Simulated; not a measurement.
# hypothetical NiOsPd2: which magnetic order is lowest

Does hypothetical NiOsPd2 prefer parallel or opposed moments?

Calculated with an electronic-structure code; PBE; plane-wave spin-polarised DFT, collinear, default PAW files, relaxation of atoms and cell.

## 1. Starting point

The structure is tetragonal, space group P4/mmm (No. 123). Conventional cell: a = 3.954 Å, b = 3.954 Å, c = 3.730 Å, α = 90.00°, β = 90.00°, γ = 90.00°. Os has 8 Pd at 2.72 Å and 4 Ni at 2.80 Å nearest. Nearest to Ni lie 8 Pd at 2.72 Å and 4 Os at 2.80 Å. Nearest to Pd lie 4 Os at 2.72 Å and 4 Ni at 2.72 Å and 4 Pd at 2.80 Å. invented: FeNiPt2 (P4/mmm) with Pd for Pt, Os for Fe. Farther neighbours are not listed.

## 2. Coarse relaxation

Lattice and positions are set free, within the symmetry that the program keeps.

Input file input.yaml:

```yaml
crystal:
  lattice:
    - [3.953928, 0.0, 0.0]
    - [0.0, 3.953928, 0.0]
    - [0.0, 0.0, 3.730209]
  atoms:
    - { symbol: Os, position: [0.0, 0.0, 0.0] }
    - { symbol: Ni, position: [0.5, 0.5, 0.0], spin: 1.0 }
    - { symbol: Pd, position: [0.5, 0.0, 0.5] }
    - { symbol: Pd, position: [0.0, 0.5, 0.5] }
magnetization:
  spin_polarized: true
kpoints:
  mp_grid: { grid: [6, 6, 8] }
hamiltonian:
  xc: pbe
scf:
  occupations: { method: fermi_dirac, width: 0.15 }
  lower_state_search: "off"
relax:
  adjacent_minimum: "off"
  f_tol: 0.05
  max_steps: 40
  cell: { stress_tol: 0.5 }
```

Started as:

```
> dft run input.yaml --threads 2 --pin off --max-ram 5120MiB --backend cpu --events-out ev --progress --plain --runs-dir out
```

Numbers of over 12 decimals in the logs are rounded to 6 here.

What it wrote:

```text
band count auto-derived: 44 (N_el = 70.0; filled up to band 35; 43 by the electrons, moments and atoms)
Engine: dft, aarch64-unknown-linux-gnu
Pseudopotentials: kind: paw
Pseudopotential: Os, paw, valence charge 16, recommended cutoff 420 eV (normal), Os.paw
Pseudopotential: Ni, paw, valence charge 18, recommended cutoff 420 eV (normal), Ni.paw
Pseudopotential: Pd, paw, valence charge 18, recommended cutoff 420 eV (normal), Pd.paw
Functional definition: PBE
  parameter kappa = 0.804
  parameter beta = 0.066725
  exchange = pbe_x(kappa = kappa, mu = beta*pi^2/3)
  correlation = pbe_c(beta = beta)
Crystal: 4 atoms, lattice volume = 58.316 Å³
Basis set: ecut = 420 eV, 1125 PW (Γ), exchange–correlation on 54×54×50 points (8 copies of the dense FFT grid, shifted against one another)
Bands: 44, of which v1, the nominal top of the filled ones, is band 35 counted from 1 (34 counted from 0)
Symmetry: 16 space group operations
Space group: P4/mmm (ITA 123), of the structure as read, at distance tolerance 3.9e-5 Å
Magnetic group: BNS 123.339 (UNI 999), of the structure as read, at distance tolerance 3.9e-5 Å
k-points: 50 of 288
Non-local potential: Os, projectors of the file, l = 0: 3, l = 1: 2, l = 2: 2, l = 3: 1
Non-local potential: Ni, projectors of the file, l = 0: 3, l = 1: 2, l = 2: 3, l = 3: 1
Non-local potential: Pd, projectors of the file, l = 0: 2, l = 1: 2, l = 2: 2, l = 3: 1
PAW form: soft (Blöchl's): semilocal exchange-correlation on the pseudo side does not see the compensation charge
PAW one-centre angular grid: Os, 590 points (default); XC on 64 Gauss nodes
PAW one-centre angular grid: Ni, 590 points (default); XC on 64 Gauss nodes
PAW one-centre angular grid: Pd, 590 points (default); XC on 64 Gauss nodes
Initial density: superposition of atomic densities (chi_scale 0.1, normalization cell)
Starting moments: Σ|m| = 1 μB on 1 of 4 sites
Initial wavefunctions: pseudopotential atomic-orbital guess
Functional: x = pbe(κ = 0.804, μ = 0.219515), c = pbe(β = 0.066725)
SCF iter   1: F=—  HF=-31182.279402 eV  |F-HF|=—  |Δ(HF+E_count)|=         —  Δρ=2.23e-1 (↑1.61e-1 ↓2.23e-1)  dr2=1.21e2  dr2_m=1.57e0  M=0.120 μB ∫|m|=0.138 μB  β_m=0.30  ethr=3.10e-3  ⟨swp⟩=5.4  Hψ=14561  notcnv=0  defer=19
preconditioner: auto → Kerker (q_TF=auto, 2.813 Å⁻¹)  [metal: Δε(μ)=0.012 eV  Ē_g=8.651 eV  σ=0.150 eV  W_gap=0.02  n_scr=26 (ndim 8)  ℏωp=30.0 eV  f_vac=0.000  D(μ)=6.13/eV (n_scr^D=80)]
spin=Collinear: Kerker preconditioning applied to the charge; magnetization (m = ρ↑ − ρ↓) channel mixes plain (no charge-response kernel on spin).
SCF iter   2: F=—  HF=-31170.243627 eV  |F-HF|=—  |Δ(HF+E_count)|=    1.20e1  Δρ=8.84e-2 (↑8.84e-2 ↓8.53e-2)  dr2=9.77e0  dr2_m=8.22e-3  M=0.734 μB ∫|m|=0.772 μB  β_m=0.30  ethr=3.10e-3  ⟨swp⟩=4.0  Hψ=10688  notcnv=0  defer=52
SCF iter   3: F=—  HF=-31170.024731 eV  |F-HF|=—  |Δ(HF+E_count)|=   2.19e-1  Δρ=1.03e-1 (↑4.39e-2 ↓1.03e-1)  dr2=1.39e1  dr2_m=5.85e-1  M=0.223 μB ∫|m|=0.254 μB  β_m=0.30  ethr=3.10e-3  ⟨swp⟩=2.4  Hψ=9576  notcnv=0  defer=68
SCF iter   4: F=—  HF=-31169.004914 eV  |F-HF|=—  |Δ(HF+E_count)|=    1.02e0  Δρ=3.83e-2 (↑2.07e-2 ↓3.83e-2)  dr2=2.34e0  dr2_m=1.63e-1  M=0.312 μB ∫|m|=0.348 μB  β_m=0.30  ethr=3.10e-3  ⟨swp⟩=2.0  Hψ=6534  notcnv=0  defer=72
SCF iter   5: F=—  HF=-31169.110707 eV  |F-HF|=—  |Δ(HF+E_count)|=   1.06e-1  Δρ=8.81e-2 (↑6.56e-2 ↓8.81e-2)  dr2=1.30e1  dr2_m=8.05e-2  M=0.709 μB ∫|m|=0.741 μB  β_m=1.00  ethr=3.10e-3  ⟨swp⟩=2.3  Hψ=6511  notcnv=0  defer=72
SCF iter   6: F=—  HF=-31168.719523 eV  |F-HF|=—  |Δ(HF+E_count)|=   3.91e-1  Δρ=3.71e-2 (↑7.36e-3 ↓3.71e-2)  dr2=6.95e-1  dr2_m=2.32e-1  M=0.404 μB ∫|m|=0.454 μB  β_m=0.30  ethr=3.10e-3  ⟨swp⟩=2.0  Hψ=5892  notcnv=0  defer=74
[...]
SCF 1 converged in 27 iterations: F = -31168.714568 eV  dr2 = 6.88e-10
[...]
relax step   1: F+E_penalty+E_count = -31168.71456761 eV  Δ(F+E_penalty+E_count) = +0.000e0 eV  max|allowed force component| = 6.090e-28 eV/Å  Δτ_max = 0.0000 Å  P = -7.571 GPa  Ω = 58.316 Å³  (27 SCF iters, dr2 threshold 1.00e-7 eV, accepted)
[...]
relax step   2: F+E_penalty+E_count = -31168.80871186 eV  Δ(F+E_penalty+E_count) = -9.414e-2 eV  max|allowed force component| = 7.889e-29 eV/Å  Δτ_max = 0.0000 Å  P = +7.852 GPa  Ω = 54.162 Å³  energy of the carried Pulay correction = +1.740e-3 eV  (15 SCF iters, dr2 threshold 4.00e-7 eV, accepted)
[...]
relax step   4: F+E_penalty+E_count = -31168.85155120 eV  Δ(F+E_penalty+E_count) = -3.506e-3 eV  max|allowed force component| = 5.522e-30 eV/Å  Δτ_max = 0.0000 Å  P = +0.068 GPa  Ω = 55.931 Å³  energy of the carried Pulay correction = +9.707e-4 eV  (8 SCF iters, dr2 threshold 4.00e-7 eV, accepted)
[...]
relax step   5: F+E_penalty+E_count = -31168.85014617 eV  Δ(F+E_penalty+E_count) = +1.405e-3 eV  max|allowed force component| = 9.466e-30 eV/Å  Δτ_max = 0.0000 Å  P = +0.097 GPa  Ω = 55.931 Å³  stress off target by 4.30e-1 GPa  SCF on the basis re-selected at this cell (its energy is not comparable with the rows above)  (7 SCF iters)
basis re-selected at this cell: Δ(F+E_penalty+E_count) = +1.405e-3 eV, ΔP = +0.029 GPa vs the last step (what re-selecting the basis moved, of the pressure what is left beyond the Pulay correction that the steps carried, after the strain that the cell walked since its last selection, with what the two solves' SCF thresholds leave and, on support functions, any second-order correction that the steps lacked; it is no measure of the basis error at this ecutwfc). The dense FFT grid was sized anew with the basis: this SCF ran on 27×27×27 points, the steps before it on 27×27×25, so part of this shift can come from that change (see relax.cell in the input reference). [rest of the remark cut]
SCF converged after 7 iterations
Magnetization: -0.0000 μB (35.0000 up, 35.0000 down)
Absolute magnetization: 0.0000 μB (∫|ρ↑−ρ↓|, with the PAW one-centre terms)
Spin contamination: 0.0000 ħ² per cell (⟨S²⟩ above its minimum at these occupations)
Per-site moments (μB) at R_I (Å): [(-1.2223075561648143e-5, 1.110127), (-1.0235202226644325e-5, 1.110127), (-2.163441260842175e-6, 1.110127), (-2.1634412612713317e-6, 1.110127)]
Free energy (F): -31168.850146 eV
Harris-Foulkes:  -31168.850146 eV  (|F-HF|=6.80e-10)
Internal energy: -31168.408699 eV  (E = F + TS)
E sigma→0 (E₀):  -31168.629422 eV
Entropy (-TS):   -0.441447 eV (-110.362 meV/atom)
Fermi energy:    20.621312 eV
--- Per-component energies (eV) ---
  E_band       = -649.601254
  E_kinetic    = 1870.196015
  E_local      = -8001.679396  (includes V_loc(G=0)·N_el)
  E_nonlocal   = 1067.561754
  E_hartree    = 3312.151329
  E_xc         = -688.111119
  E_vxc        = -815.675312  (∫ρ·V_xc dr)
  E_paw        = -18141.999092  (= ΣΔE_a)
  E_vpaw       = -1394.305608  (= ΣTr[D̂ρ^β])
  E_aug_tail   = 0.000921  (compensation charges beyond the density's cutoff)
  E_ewald      = -10586.529111
  E_smearing   = -0.441447  (= −TS)
  E_closure    = 0.000000  (closes the sum)
  Σ components = -31168.850146   (vs F -31168.850146, Δ=0.00e0)
--- Forces (eV/Å), atoms counted from 1 ---
  atom   1  Os     0.00000000     0.00000000     0.00000000
  atom   2  Ni     0.00000000     0.00000000     0.00000000
  atom   3  Pd     0.00000000     0.00000000     0.00000000
  atom   4  Pd     0.00000000     0.00000000     0.00000000
  max |Σ_I F_I| component: 1.26e-29 eV/Å
--- Stress (GPa, compression-positive) ---
       -0.069713       0.000000       0.000000
        0.000000      -0.069713       0.000000
        0.000000       0.000000       0.430076
  P = ⅓ Tr σ = 0.0969 GPa (0.969 kbar)
--- Relaxed structure (4 steps of the walk, 4 accepted, 1 SCFs on fresh bases) ---
  F+E_penalty+E_count = -31168.85014617 eV   max|allowed force component| = 9.466e-30 eV/Å   (the final SCF, on the basis selected at the relaxed cell)
  cell:  # Å, volume = 55.9313 Å³
    - [3.805956, 0, 0.0]
    - [0, 3.805956, 0.0]
    - [0.0, 0.0, 3.861248]
  atoms:
    - { symbol: Os, position: [0, 0, 0.0] }
    - { symbol: Ni, position: [0.5, 0.5, 0.0] }
    - { symbol: Pd, position: [0.5, 0, 0.5] }
    - { symbol: Pd, position: [0, 0.5, 0.5] }
```

The job ended after 56 s (2 threads of Arm Neoverse V1, shared host; peak memory 0.49 GiB).

Step by step:

| step | energy less that of the first step (eV) | largest force component (eV/Å) | pressure (GPa) | volume (Å³) |
| --- | --- | --- | --- | --- |
| 1 | 0.0000 | 0.0000 | -7.57 | 58.32 |
| 2 | -0.0941 | 0.0000 | 7.85 | 54.16 |
| 3 | -0.1335 | 0.0000 | 0.14 | 55.93 |
| 4 | -0.1370 | 0.0000 | 0.07 | 55.93 |
| 5* | -0.1356 | 0.0000 | 0.10 | 55.93 |

Relaxation steps marked * repeat the geometry before them on a plane-wave basis chosen anew for their cell, so energy and pressure can jump there.

Forces are held to the 16 operations that the run works with; a distortion that breaks them can't arise in this run.

| conventional cell, symmetrised | before | after | change |
| --- | --- | --- | --- |
| a (Å) | 3.954 | 3.806 | -3.7 % |
| b (Å) | 3.954 | 3.806 | -3.7 % |
| c (Å) | 3.730 | 3.861 | +3.5 % |
| volume (Å³/atom) | 14.58 | 13.98 | -4.1 % |

The relaxed structure:

```xyz
4
Lattice="3.8060 0.0000 0.0000 0.0000 3.8060 0.0000 0.0000 0.0000 3.8612" Properties=species:S:1:pos:R:3 pbc="T T T"
Os    0.0000    0.0000    0.0000
Ni    1.9030    1.9030    0.0000
Pd    1.9030    0.0000    1.9306
Pd    0.0000    1.9030    1.9306
```

The relaxation ends with a pressure of 0.10 GPa.

## 3. Relaxation

This relaxation starts from the cell in which the run before ended, with a plane-wave basis chosen for that cell.

input.yaml, the sections that differ from step 2:

```yaml
crystal:
  lattice:
    - [3.80595612, 0.0, 0.0]
    - [0.0, 3.80595612, 0.0]
    - [0.0, 0.0, 3.86124769]
  atoms:
    - { symbol: Os, position: [0.0, 0.0, 0.0] }
    - { symbol: Ni, position: [0.5, 0.5, 0.0], spin: 1.0 }
    - { symbol: Pd, position: [0.5, 0.0, 0.5] }
    - { symbol: Pd, position: [0.0, 0.5, 0.5] }
kpoints:
  mp_grid: { grid: [10, 10, 10] }
relax:
  adjacent_minimum: "off"
  f_tol: 0.01
  max_steps: 60
  cell: {}
# magnetization, hamiltonian, scf: as in step 2
```

What it wrote:

```text
[...]
Crystal: 4 atoms, lattice volume = 55.931 Å³
Basis set: ecut = 420 eV, 1069 PW (Γ), exchange–correlation on 54×54×54 points (8 copies of the dense FFT grid, shifted against one another)
Bands: 44, of which v1, the nominal top of the filled ones, is band 35 counted from 1 (34 counted from 0)
Symmetry: 16 space group operations
[...]
k-points: 126 of 1000
[...]
Starting moments: Σ|m| = 1 μB on 1 of 4 sites
[...]
SCF iter   1: F=—  HF=-31182.567837 eV  |F-HF|=—  |Δ(HF+E_count)|=         —  Δρ=2.27e-1 (↑1.64e-1 ↓2.27e-1)  dr2=1.23e2  dr2_m=1.56e0  M=0.116 μB ∫|m|=0.136 μB  β_m=0.30  ethr=3.10e-3  ⟨swp⟩=5.4  Hψ=36506  notcnv=0  defer=38
[...]
SCF iter  25: F=-31168.846235 eV  HF=-31168.846235 eV  |F-HF|=4.58e-10  |Δ(HF+E_count)|=  5.60e-10  Δρ=4.94e-7 (↑4.72e-7 ↓4.94e-7)  dr2=4.75e-10  dr2_m=3.50e-12  M=-0.000 μB ∫|m|=0.000 μB  ethr=2.05e-11  ⟨swp⟩=1.1  Hψ=22994  notcnv=0
[...]
SCF 1 converged in 25 iterations: F = -31168.846235 eV  dr2 = 4.75e-10
[...]
relax step   1: F+E_penalty+E_count = -31168.84623492 eV  Δ(F+E_penalty+E_count) = +0.000e0 eV  max|allowed force component| = 2.793e-28 eV/Å  Δτ_max = 0.0000 Å  P = +0.134 GPa  Ω = 55.931 Å³  (25 SCF iters, dr2 threshold 1.00e-7 eV, accepted)
[...]
relax step   2: F+E_penalty+E_count = -31168.84634827 eV  Δ(F+E_penalty+E_count) = -1.133e-4 eV  max|allowed force component| = 2.968e-29 eV/Å  Δτ_max = 0.0000 Å  P = -0.102 GPa  Ω = 55.989 Å³  energy of the carried Pulay correction = -2.861e-5 eV  (9 SCF iters, dr2 threshold 3.98e-7 eV, accepted)
[...]
relax step   4: F+E_penalty+E_count = -31168.84637314 eV  Δ(F+E_penalty+E_count) = -2.158e-7 eV  max|allowed force component| = 1.538e-29 eV/Å  Δτ_max = 0.0000 Å  P = -0.000 GPa  Ω = 55.963 Å³  energy of the carried Pulay correction = -1.770e-5 eV  (7 SCF iters, dr2 threshold 3.29e-8 eV, accepted)
[...]
relax step   5: F+E_penalty+E_count = -31168.84638554 eV  Δ(F+E_penalty+E_count) = -1.240e-5 eV  max|allowed force component| = 1.992e-29 eV/Å  Δτ_max = 0.0000 Å  P = -0.000 GPa  Ω = 55.963 Å³  stress off target by 1.45e-3 GPa  SCF on the basis re-selected at this cell (its energy is not comparable with the rows above)  (6 SCF iters)
basis re-selected at this cell: Δ(F+E_penalty+E_count) = -1.240e-5 eV, ΔP = -0.000 GPa vs the last step (what re-selecting the basis moved, of the pressure what is left beyond the Pulay correction that the steps carried, after the strain that the cell walked since its last selection, with what the two solves' SCF thresholds leave and, on support functions, any second-order correction that the steps lacked; it is no m [...]
SCF converged after 6 iterations
Magnetization: -0.0000 μB (35.0000 up, 35.0000 down)
Absolute magnetization: 0.0000 μB (∫|ρ↑−ρ↓|, with the PAW one-centre terms)
[...]
Per-site moments (μB) at R_I (Å): [(-6.445943598549194e-6, 1.109198), (-6.3639663288745296e-6, 1.109198), (-1.1552627582577858e-6, 1.109198), (-1.1552627585683756e-6, 1.109198)]
Free energy (F): -31168.846386 eV
[...]
Internal energy: -31168.394144 eV  (E = F + TS)
E sigma→0 (E₀):  -31168.620265 eV
Entropy (-TS):   -0.452241 eV (-113.060 meV/atom)
Fermi energy:    20.602833 eV
[...]
--- Stress (GPa, compression-positive) ---
        0.000245      -0.000000      -0.000000
       -0.000000       0.000245      -0.000000
       -0.000000      -0.000000      -0.001447
  P = ⅓ Tr σ = -0.0003 GPa (-0.003 kbar)
--- Relaxed structure (4 steps of the walk, 4 accepted, 1 SCFs on fresh bases) ---
[...]
cell:  # Å, volume = 55.9630 Å³
    - [3.802770, 0, 0]
    - [0, 3.802770, 0]
    - [0, 0, 3.869911]
  atoms:
    - { symbol: Os, position: [0, 0, 0] }
    - { symbol: Ni, position: [0.5, 0.5, 0] }
    - { symbol: Pd, position: [0.5, 0, 0.500000] }
    - { symbol: Pd, position: [0, 0.5, 0.500000] }
```

Run time: 1.7 min. Hardware: 2 threads; peak memory 0.68 GiB.

Step by step:

| step | energy less that of the first step (eV) | largest force component (eV/Å) | pressure (GPa) | volume (Å³) |
| --- | --- | --- | --- | --- |
| 1 | 0.0000 | 0.0000 | 0.13 | 55.93 |
| 2 | -0.0001 | 0.0000 | -0.10 | 55.99 |
| 3 | -0.0001 | 0.0000 | 0.09 | 55.94 |
| 4 | -0.0001 | 0.0000 | 0.00 | 55.96 |
| 5* | -0.0002 | 0.0000 | 0.00 | 55.96 |

Relaxation steps marked * repeat the geometry before them on a plane-wave basis chosen anew for their cell, so energy and pressure can jump there.

Forces are held to the 16 operations that the run works with; a distortion that breaks them can't arise in this run.

| conventional cell, symmetrised | before | after | change |
| --- | --- | --- | --- |
| a (Å) | 3.806 | 3.803 | -0.1 % |
| b (Å) | 3.806 | 3.803 | -0.1 % |
| c (Å) | 3.861 | 3.870 | +0.2 % |
| volume (Å³/atom) | 13.98 | 13.99 | +0.1 % |

Final coordinates:

```xyz
4
Lattice="3.8028 0.0000 0.0000 0.0000 3.8028 0.0000 0.0000 0.0000 3.8699" Properties=species:S:1:pos:R:3 pbc="T T T"
Os    0.0000    0.0000    0.0000
Ni    1.9014    1.9014    0.0000
Pd    1.9014    0.0000    1.9350
Pd    0.0000    1.9014    1.9350
```

(Part 1 of 2 ends here.)

[Logs and program files are shortened in this print: banners, set-up blocks, solver, clock and traceback lines can be left out without a mark of their own.]

[Logs are printed without paths, hosts, clocks, repeated set-up lines and the standing remarks that a program may print on its own settings, such as how far it seeks lower states.]

[Hosts, paths, dates, database ids (printed as entryN), source tags and the programs' standing remarks are cut or masked in the printed files.]

[Where a cell is said to come from a database of computed structures, the database is the Materials Project.]
